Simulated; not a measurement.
# H_i (bond centre, by O) in BaTiO3 (R3m), charge +1

Aim: the structure, spin and electronic states of H_i (bond centre, by O) in BaTiO3 (R3m) with charge +1. The model is a cell of 40 host atoms with 1 H put in.

Calculated with an electronic-structure code; plane-wave PAW DFT, LDA; relaxation and single points of a defect supercell at fixed charge in a uniform background.

## Step 1: Starting point

The cell holds 41 atoms: 8 Ba, 8 Ti, 24 O and 1 H. Cell: a = 7.891 Å, b = 7.891 Å, c = 7.891 Å, α = 89.9°, β = 89.9°, γ = 89.9°. It derives from BaTiO3 (space group R3m). Nearest the centre at fractional (0.751, 0.751, 0.373): H41 at 0.00 Å, Ti32 at 0.94 Å, O34 at 0.94 Å, O35 at 2.16 Å, O33 at 2.16 Å, O23 at 2.27 Å, O15 at 2.27 Å, Ba6 at 2.95 Å. The cell carries charge +1.

Coordinates:

```xyz
41
Lattice="5.5763 3.2195 4.5610 -5.5763 3.2195 4.5610 0.0000 -6.4389 4.5610" Properties=species:S:1:pos:R:3 pbc="T T T"
Ba    0.0000    0.0000   -0.0072
Ti    0.0000    0.0000    3.4724
O    -1.3826    0.7982    4.4803
O     0.0000   -1.5964    4.4803
O     1.3826    0.7982    4.4803
Ba    0.0000   -3.2195    2.2733
Ti    0.0000   -3.2195    5.7529
O    -1.3826   -2.4212    6.7608
O     0.0000   -4.8159    6.7608
O     1.3826   -2.4212    6.7608
Ba   -2.7881    1.6097    2.2733
Ti   -2.7881    1.6097    5.7529
O    -4.1707    2.4080    6.7608
O    -2.7881    0.0133    6.7608
O    -1.4056    2.4080    6.7608
Ba   -2.7881   -1.6097    4.5538
Ti   -2.7881   -1.6097    8.0334
O    -4.1707   -0.8115    9.0413
O    -2.7881   -3.2062    9.0413
O    -1.4056   -0.8115    9.0413
Ba    2.7881    1.6097    2.2733
Ti    2.7881    1.6097    5.7529
O     1.4056    2.4080    6.7608
O     2.7881    0.0133    6.7608
O     4.1707    2.4080    6.7608
Ba    2.7881   -1.6097    4.5538
Ti    2.7881   -1.6097    8.0334
O     1.4056   -0.8115    9.0413
O     2.7881   -3.2062    9.0413
O     4.1707   -0.8115    9.0413
Ba    0.0000    3.2195    4.5538
Ti    0.0000    3.2195    8.0334
O    -1.3826    4.0177    9.0413
O     0.0000    1.6230    9.0413
O     1.3826    4.0177    9.0413
Ba    0.0000    0.0000    6.8343
Ti    0.0000    0.0000   10.3139
O    -1.3826    0.7982   11.3218
O     0.0000   -1.5964   11.3218
O     1.3826    0.7982   11.3218
H     0.0000    2.4295    8.5492
```

Known beforehand: the electronic dielectric constant, (6.34, 6.34, 6.04), and the static one, (86.50, 86.50, 48.10), computed on the host (DFPT, PBEsol, on the LDA cell), and a cell off the functional's own equilibrium shifts the ionic part.

The cell's shortest repeat is 7.9 Å.

## Step 2: Geometry, LDA

Each atom starts 0.03 Å or so off its site in a random direction: a symmetric start keeps its symmetry, and would miss off-centre moves and Jahn–Teller distortions. Forces are taken at one point at (¼, ¼, ¼). The cell holds 1 electron fewer than the neutral one, with a uniform background that keeps it neutral on the whole.

qp1.relax/input.yaml reads:

```yaml
crystal:
  lattice:
    - [2.78814502, 1.60973626, 2.28049556]
    - [-2.78814502, 1.60973626, 2.28049556]
    - [0.0, -3.21947257, 2.28049553]
  atoms:
    - { symbol: Ba, position: [-0.00105269, -0.00105269, -0.00105269] }
    - { symbol: Ti, position: [0.50755083, 0.50755083, 0.50755083] }
    - { symbol: O, position: [0.48957682, 0.98544922, 0.48957682] }
    - { symbol: O, position: [0.48957682, 0.48957682, 0.98544922] }
    - { symbol: O, position: [0.98544922, 0.48957682, 0.48957682] }
  supercell: [2, 2, 2]
  defects:
    - { interstitial: { symbol: H, position: [0.750572, 0.750572, 0.373264] } }
total_charge: 1
basis:
  ecutwfc: 420
  xc_grid: 2
hamiltonian:
  xc: lda
  pseudopotentials: { kind: paw, paw: { folder: soft_1 }, xc_functional: pbe }
kpoints:
  mp_grid: { grid: [1, 1, 1], shift: [0.25, 0.25, 0.25] }
scf:
  occupations: { method: fixed }
  max_iter: 100
output:
  forces: true
  charged_corrections: { epsilon: [6.34, 6.34, 6.04], static_epsilon: [86.5, 86.5, 48.1] }
relax:
  f_tol: 0.02
  max_steps: 80
  random_displacement: { amplitude: 0.03, seed: 685 }
checkpoint:
  write: "../qp1.relax.run"
  compress: false
  write_wavefunctions: true
  write_every: 100000
```

Started as:

```console
> dft run input.yaml --threads 4 --pin off --max-ram 15073MiB --backend cpu --events-out ev --progress --plain --runs-dir out
```

Numbers of over 12 decimals in the logs are rounded to 6 here.

The program printed:

```text
[... repeated set-up lines and file paths are left out, and long positions are rounded to six places ...]
Engine: dft, aarch64-unknown-linux-gnu
Pseudopotentials: kind: paw
Pseudopotential: Ba, paw, valence charge 10, recommended cutoff 420 eV (normal), soft_1/Ba.paw
Pseudopotential: Ti, paw, valence charge 12, recommended cutoff 420 eV (normal), soft_1/Ti.paw
Pseudopotential: O, paw, valence charge 6, recommended cutoff 420 eV (normal), soft_1/O.paw
Pseudopotential: H, paw, valence charge 1, recommended cutoff 420 eV (normal), soft_1/H.paw
Functional definition: SPW92
  exchange = slater_x
  correlation = pw_c
Crystal: 41 atoms, lattice volume = 491.293 Å³
Basis set: ecut = 420 eV, 9651 PW (Γ), exchange–correlation on 108×108×108 points (8 copies of the dense FFT grid, shifted against one another)
Bands: 201, of which v1, the nominal top of the filled ones, is band 160 counted from 1 (159 counted from 0)
Symmetry: 1 space group operations
k-points: 1
Non-local potential: Ba, projectors of the file, l = 0: 3, l = 1: 2, l = 2: 2, l = 3: 2
Non-local potential: Ti, projectors of the file, l = 0: 3, l = 1: 2, l = 2: 3, l = 3: 1
Non-local potential: O, projectors of the file, l = 0: 2, l = 1: 2, l = 2: 1
Non-local potential: H, projectors of the file, l = 0: 2, l = 1: 1
PAW form: soft (Blöchl's): semilocal exchange-correlation on the pseudo side does not see the compensation charge
PAW frozen core: Ba, regenerated for the run's functional, and the local potential with it (the file was generated under x = pbe(κ = 0.804, μ = 0.219515), c = pbe(β = 0.066725))
PAW frozen core: Ti, regenerated for the run's functional, and the local potential with it (the file was generated under x = pbe(κ = 0.804, μ = 0.219515), c = pbe(β = 0.066725))
PAW frozen core: O, regenerated for the run's functional, and the local potential with it (the file was generated under x = pbe(κ = 0.804, μ = 0.219515), c = pbe(β = 0.066725))
PAW one-centre angular grid: Ba, 194 points (default); XC on 64 Gauss nodes
PAW one-centre angular grid: Ti, 590 points (default); XC on 64 Gauss nodes
PAW one-centre angular grid: O, 110 points (default); XC on 64 Gauss nodes
PAW one-centre angular grid: H, 110 points (default); XC on 64 Gauss nodes
Initial density: superposition of atomic densities (chi_scale 0.1, normalization cell, long waves kept (reshape's long-wave potential 0.02 eV rms))
Initial wavefunctions: pseudopotential atomic-orbital guess
Functional: x = slater, c = lda
SCF iter   1: F=—  HF=-79257.849899 eV  |F-HF|=—  |Δ(HF+E_count)|=         —  Δρ=5.63e-2  dr2=1.54e1  ethr=3.10e-3  ⟨swp⟩=5.0  Hψ=617  notcnv=0  defer=39
preconditioner: auto → Resta (q_TF=auto, 2.540 Å⁻¹)  ε∞=5.4  [insulator: Δε(μ)=1.896 eV  Ē_g=12.768 eV  n_scr=146 (ndim 8)  ℏωp=26.8 eV  f_vac=0.000  ε∞_Penn≈5.4]
SCF iter   2: F=—  HF=-79255.180526 eV  |F-HF|=—  |Δ(HF+E_count)|=    2.67e0  Δρ=2.77e-2  dr2=4.65e0  ethr=3.10e-3  ⟨swp⟩=3.0  Hψ=345  notcnv=0  defer=35
SCF iter   3: F=—  HF=-79254.612942 eV  |F-HF|=—  |Δ(HF+E_count)|=   5.68e-1  Δρ=2.04e-2  dr2=2.31e0  ethr=1.45e-3  ⟨swp⟩=3.0  Hψ=561  notcnv=0  defer=32
SCF iter   4: F=—  HF=-79254.215151 eV  |F-HF|=—  |Δ(HF+E_count)|=   3.98e-1  Δρ=6.49e-3  dr2=2.66e-1  ethr=7.22e-4  ⟨swp⟩=3.0  Hψ=340  notcnv=0  defer=37
SCF iter   5: F=—  HF=-79254.169085 eV  |F-HF|=—  |Δ(HF+E_count)|=   4.61e-2  Δρ=2.80e-3  dr2=3.22e-2  ethr=8.32e-5  ⟨swp⟩=3.0  Hψ=337  notcnv=0  defer=39
SCF iter   6: F=—  HF=-79254.164128 eV  |F-HF|=—  |Δ(HF+E_count)|=   4.96e-3  Δρ=1.02e-3  dr2=4.27e-3  ethr=1.01e-5  ⟨swp⟩=2.0  Hψ=291  notcnv=0  defer=39
SCF iter   7: F=—  HF=-79254.165083 eV  |F-HF|=—  |Δ(HF+E_count)|=   9.55e-4  Δρ=5.97e-4  dr2=1.54e-3  ethr=1.33e-6  ⟨swp⟩=2.0  Hψ=323  notcnv=0  defer=39
SCF iter   8: F=—  HF=-79254.164847 eV  |F-HF|=—  |Δ(HF+E_count)|=   2.36e-4  Δρ=1.18e-4  dr2=4.78e-5  ethr=4.83e-7  ⟨swp⟩=2.0  Hψ=291  notcnv=0  defer=39
SCF iter   9: F=—  HF=-79254.164853 eV  |F-HF|=—  |Δ(HF+E_count)|=   6.54e-6  Δρ=7.28e-5  dr2=2.28e-5  ethr=3.12e-9  ⟨swp⟩=4.0  Hψ=642  notcnv=0
SCF iter  10: F=-79254.164849 eV  HF=-79254.164851 eV  |F-HF|=1.51e-6  |Δ(HF+E_count)|=   2.45e-6  Δρ=2.21e-5  dr2=2.18e-6  ethr=3.12e-9  ⟨swp⟩=3.0  Hψ=681  notcnv=0
SCF 1 converged in 10 iterations: F = -79254.164849 eV  dr2 = 2.18e-6
  greatest PAW one-centre occupation: 0.999 electrons in one spin orbital (limit 2), on the Ti atom at site 31 (counted from 0), in its partial waves of l = 1
relax step   1: F+E_penalty+E_count = -79254.16484912 eV  Δ(F+E_penalty+E_count) = +0.000e0 eV  max|allowed force component| = 3.129e1 eV/Å  Δτ_max = 0.0000 Å  (10 SCF iters, dr2 threshold 1.00e-5 eV, accepted)
[... the SCF cycles and remarks between the steps are left out from here to the last step ...]
relax step   2: F+E_penalty+E_count = -79258.91274683 eV  Δ(F+E_penalty+E_count) = -4.748e0 eV  max|allowed force component| = 1.449e1 eV/Å  Δτ_max = 0.1961 Å  (8 SCF iters, dr2 threshold 1.00e-4 eV, accepted)
relax step   3: F+E_penalty+E_count = -79261.16777676 eV  Δ(F+E_penalty+E_count) = -2.255e0 eV  max|allowed force component| = 7.054e0 eV/Å  Δτ_max = 0.2000 Å  (7 SCF iters, dr2 threshold 1.00e-4 eV, accepted)
relax step   4: F+E_penalty+E_count = -79262.57372985 eV  Δ(F+E_penalty+E_count) = -1.406e0 eV  max|allowed force component| = 2.500e0 eV/Å  Δτ_max = 0.2000 Å  (7 SCF iters, dr2 threshold 1.00e-4 eV, accepted)
relax step   5: F+E_penalty+E_count = -79262.91604897 eV  Δ(F+E_penalty+E_count) = -3.423e-1 eV  max|allowed force component| = 1.343e0 eV/Å  Δτ_max = 0.2000 Å  (6 SCF iters, dr2 threshold 1.00e-4 eV, accepted)
relax step   6: F+E_penalty+E_count = -79263.22626273 eV  Δ(F+E_penalty+E_count) = -3.102e-1 eV  max|allowed force component| = 1.626e0 eV/Å  Δτ_max = 0.1952 Å  (6 SCF iters, dr2 threshold 1.00e-4 eV, accepted)
relax step   7: F+E_penalty+E_count = -79263.60808295 eV  Δ(F+E_penalty+E_count) = -3.818e-1 eV  max|allowed force component| = 1.894e0 eV/Å  Δτ_max = 0.1932 Å  (6 SCF iters, dr2 threshold 1.00e-4 eV, accepted)
relax step   8: F+E_penalty+E_count = -79264.14901770 eV  Δ(F+E_penalty+E_count) = -5.409e-1 eV  max|allowed force component| = 2.057e0 eV/Å  Δτ_max = 0.1904 Å  (6 SCF iters, dr2 threshold 1.00e-4 eV, accepted)
relax step   9: F+E_penalty+E_count = -79264.52028330 eV  Δ(F+E_penalty+E_count) = -3.713e-1 eV  max|allowed force component| = 1.076e0 eV/Å  Δτ_max = 0.2000 Å  (6 SCF iters, dr2 threshold 1.00e-4 eV, accepted)
relax step  10: F+E_penalty+E_count = -79264.60280224 eV  Δ(F+E_penalty+E_count) = -8.252e-2 eV  max|allowed force component| = 4.206e-1 eV/Å  Δτ_max = 0.2000 Å  (6 SCF iters, dr2 threshold 1.00e-4 eV, accepted)
relax step  11: F+E_penalty+E_count = -79264.56622926 eV  Δ(F+E_penalty+E_count) = +3.657e-2 eV  max|allowed force component| = 7.635e-1 eV/Å  Δτ_max = 0.0966 Å  (7 SCF iters, dr2 threshold 2.70e-5 eV, rejected (line search))
relax step  12: F+E_penalty+E_count = -79264.63618946 eV  Δ(F+E_penalty+E_count) = -3.339e-2 eV  max|allowed force component| = 1.586e-1 eV/Å  Δτ_max = 0.0469 Å  (10 SCF iters, accepted)
relax step  13: F+E_penalty+E_count = -79264.64376504 eV  Δ(F+E_penalty+E_count) = -7.576e-3 eV  max|allowed force component| = 4.788e-2 eV/Å  Δτ_max = 0.0293 Å  (6 SCF iters, dr2 threshold 3.58e-6 eV, accepted)
SCF iter   1: F=—  HF=-79264.644109 eV  |F-HF|=—  |Δ(HF+E_count)|=         —  Δρ=5.99e-4  dr2=1.42e-3  ethr=1.03e-5  ⟨swp⟩=5.0  Hψ=468  notcnv=0  defer=39
SCF iter   2: F=—  HF=-79264.643884 eV  |F-HF|=—  |Δ(HF+E_count)|=   2.25e-4  Δρ=3.30e-4  dr2=3.53e-4  ethr=4.45e-7  ⟨swp⟩=2.0  Hψ=361  notcnv=0  defer=39
SCF iter   3: F=—  HF=-79264.643829 eV  |F-HF|=—  |Δ(HF+E_count)|=   5.55e-5  Δρ=1.84e-4  dr2=1.54e-4  ethr=1.10e-7  ⟨swp⟩=2.0  Hψ=312  notcnv=0  defer=35
SCF iter   4: F=—  HF=-79264.643817 eV  |F-HF|=—  |Δ(HF+E_count)|=   1.17e-5  Δρ=4.27e-5  dr2=9.80e-6  ethr=4.80e-8  ⟨swp⟩=2.0  Hψ=238  notcnv=0  defer=35
SCF iter   5: F=—  HF=-79264.644612 eV  |F-HF|=—  |Δ(HF+E_count)|=   7.95e-4  Δρ=2.13e-5  dr2=1.79e-6  ethr=3.06e-9  ⟨swp⟩=2.0  Hψ=284  notcnv=0  defer=35
SCF iter   6: F=—  HF=-79264.644612 eV  |F-HF|=—  |Δ(HF+E_count)|=   2.94e-7  Δρ=8.60e-6  dr2=3.57e-7  ethr=5.60e-10  ⟨swp⟩=2.0  Hψ=285  notcnv=0  defer=35
SCF iter   7: F=-79264.644611 eV  HF=-79264.644611 eV  |F-HF|=2.23e-8  |Δ(HF+E_count)|=   5.32e-8  Δρ=2.79e-6  dr2=3.72e-8  ethr=3.13e-11  ⟨swp⟩=4.0  Hψ=597  notcnv=0
SCF 14 converged in 7 iterations: F = -79264.644611 eV  dr2 = 3.72e-8
relax step  14: F+E_penalty+E_count = -79264.64461145 eV  Δ(F+E_penalty+E_count) = -8.464e-4 eV  max|allowed force component| = 1.555e-2 eV/Å  Δτ_max = 0.0156 Å  (7 SCF iters, accepted)
NSCF: frozen V_eff on 1 k-points
the band table was solved once a step of the walk had ended and its energy, with any forces and stress, was formed, with the checks that follow a solve (899 applications of the Hamiltonian). They found nothing against the state; [...]
SCF converged after 7 iterations
Free energy (F): -79264.644611 eV
Harris-Foulkes:  -79264.644611 eV  (|F-HF|=2.23e-8)
Internal energy: -79264.644611 eV  (E = F + TS)
E sigma→0 (E₀):  -79264.644611 eV
Fermi energy:    10.327312 eV
--- Per-component energies (eV) ---
  E_band       = -1007.415555
  E_kinetic    = 7578.791670
  E_local      = -17104.128566  (includes V_loc(G=0)·N_el)
  E_nonlocal   = 2569.391426
  E_hartree    = 6572.679201
  E_xc         = -4220.041685
  E_vxc        = -4409.482220  (∫ρ·V_xc dr)
  E_paw        = -51791.964380  (= ΣΔE_a)
  E_vpaw       = -2787.362000  (= ΣTr[D̂ρ^β])
  E_aug_tail   = 0.016874  (compensation charges beyond the density's cutoff)
  E_ewald      = -22876.583032
  E_core_change = 7.193879  (= ΣΔE_core)
  E_smearing   = -0.000000  (= −TS)
  E_closure    = -0.000000  (closes the sum)
  E_deformation_potential = 22.664645  (in the stress; not in F)
  Σ components = -79264.644611   (vs F -79264.644611, Δ=0.00e0)
--- Forces (eV/Å), atoms counted from 1 ---
  atom   1  Ba     0.00175372    -0.00118103    -0.00246699
  atom   2  Ti    -0.00842289    -0.00632348     0.00493111
  [... 3 atoms left out ...]
  atom   6  Ba    -0.00507351    -0.00049636    -0.00119262
  [... 8 atoms left out ...]
  atom  15  O     -0.00072783    -0.00419238     0.00021437
  atom  16  Ba    -0.00364038     0.00015728    -0.00349058
  [... 6 atoms left out ...]
  atom  23  O     -0.00080984     0.00162558     0.00351497
  [... 2 atoms left out ...]
  atom  26  Ba     0.00132765    -0.00170323     0.00527450
  [... 5 atoms left out ...]
  atom  32  Ti    -0.00190143     0.00413949     0.00500848
  atom  33  O      0.00561278    -0.00255596    -0.00042017
  atom  34  O      0.00655463     0.00912889    -0.00118405
  atom  35  O      0.01255953     0.01015649     0.00614223
  [... 5 atoms left out ...]
  atom  41  H     -0.01259915    -0.00624627    -0.01095668
  max |Σ_I F_I| component: 4.19e-5 eV/Å
--- Charged-cell corrections in eV (Makov–Payne, q = +1.000 e, ε = [86.500, 86.500, 48.100]) ---
  F (periodic)     = -79264.644611  (uncorrected; the corrections below are reported, never added to it)
  E_corr1          = +0.036617  (monopole, q²α_M/2ε̄L, of the cell on which ε is isotropic)
  F Makov-Payne    = -79264.607994  (F + E_corr1; no measured alignment; for a localised charge, not one spread in a band: unchecked)
  no potential alignment in this run, which stands beside a crystal: run the host's input off dft write-host-input, and read the two finished runs by dft place-levels (neither reads a slab, a wire or a sheet, whose cell leaves a vacuum)
--- Band table (eV) ---
  k-point 0: bands = ["-45.1437", "-45.1320", "-45.0916", "-45.0277", [... 193 left out ...] "17.4787", "17.7459", "17.8036", "17.8366"]
--- Relaxed structure (14 steps of the walk, 13 accepted, 0 SCFs on fresh bases) ---
  F+E_penalty+E_count = -79264.64461145 eV   max|allowed force component| = 1.555e-2 eV/Å
  atoms:
    - { symbol: Ba, position: [-0.001693, 0.002685, -0.002527] }
    - { symbol: Ti, position: [0.254028, 0.254033, 0.249118] }
    [... 3 atoms left out ...]
    - { symbol: Ba, position: [0.002279, 0.013207, 0.499594] }
    [... 8 atoms left out ...]
    - { symbol: O, position: [0.495272, 0.745449, 0.242544] }
    - { symbol: Ba, position: [0.003915, 0.484732, 0.500118] }
    [... 6 atoms left out ...]
    - { symbol: O, position: [0.741128, 0.493195, 0.239972] }
    [... 2 atoms left out ...]
    - { symbol: Ba, position: [0.496513, 0.001338, 0.495976] }
    [... 5 atoms left out ...]
    - { symbol: Ti, position: [0.731260, 0.756032, 0.226291] }
    - { symbol: O, position: [0.740359, 0.991108, 0.238597] }
    - { symbol: O, position: [0.747001, 0.744249, 0.490861] }
    - { symbol: O, position: [0.988510, 0.745477, 0.259082] }
    [... 5 atoms left out ...]
    - { symbol: H, position: [0.866554, 0.746852, 0.451724] }
```

Wall time 71 s (4 threads of Arm Neoverse V1, shared host); peak memory 0.89 GiB; 4.4 min of CPU time.

Relaxation path:

| step | energy less that of the first step (eV) | largest force component (eV/Å) |
| --- | --- | --- |
| 1 | 0.0000 | 31.2890 |
| 2 | -4.7479 | 14.4861 |
| 3 | -7.0029 | 7.0538 |
| 4 | -8.4089 | 2.4998 |
| 5 | -8.7512 | 1.3432 |
| 6 | -9.0614 | 1.6262 |
| 7 | -9.4432 | 1.8944 |
| 8 | -9.9842 | 2.0565 |
| 9 | -10.3554 | 1.0758 |
| 10 | -10.4380 | 0.4206 |
| 11 | -10.4014 | 0.7635 |
| 12 | -10.4713 | 0.1586 |
| 13 | -10.4789 | 0.0479 |
| 14 | -10.4798 | 0.0155 |

Relaxation step 11 was tried and not accepted.

The atoms that moved most (Å, from the sites as typed, ahead of the random displacement, the mean shift of all atoms taken out):

| atom | dx | dy | dz | length |
| --- | --- | --- | --- | --- |
| H41 | 0.667 | -0.147 | 0.871 | 1.107 |
| Ti32 | -0.138 | 0.108 | -0.216 | 0.279 |
| Ti12 | -0.098 | -0.077 | -0.068 | 0.142 |
| Ba16 | 0.107 | -0.041 | -0.043 | 0.122 |
| O35 | -0.028 | -0.107 | 0.051 | 0.122 |
| Ba6 | -0.061 | 0.049 | 0.077 | 0.110 |
| Ba21 | -0.066 | 0.012 | -0.041 | 0.078 |
| O40 | -0.021 | 0.025 | -0.057 | 0.066 |

The largest force component ends at 0.0155 eV/Å, within the tolerance of 0.02 eV/Å. The energy fell by 10.48 eV, counted from the randomly displaced start.

Neighbours of H41 at the end:

| atom | distance (Å) |
| --- | --- |
| O34 | 0.992 |
| O35 | 1.798 |
| Ti32 | 2.077 |
| Ba16 | 2.365 |
| Ba6 | 2.391 |
| O40 | 2.452 |
| Ti37 | 2.542 |
| O33 | 2.743 |
| O23 | 2.792 |

[end of part 1 of 2]

[Logs are printed without paths, hosts, clocks, repeated set-up lines and the standing remarks that a program may print on its own settings, such as how far it seeks lower states.]

[Hosts, paths, dates, database ids (printed as entryN), source tags and the programs' standing remarks are cut or masked in the printed files.]

[A defect's name tells the site on which it was built; relaxed atoms can leave that site.]

[For some hosts the program warned that the k-mesh of the response run may be too coarse for force constants and the static dielectric constant; such warnings are not shown here.]
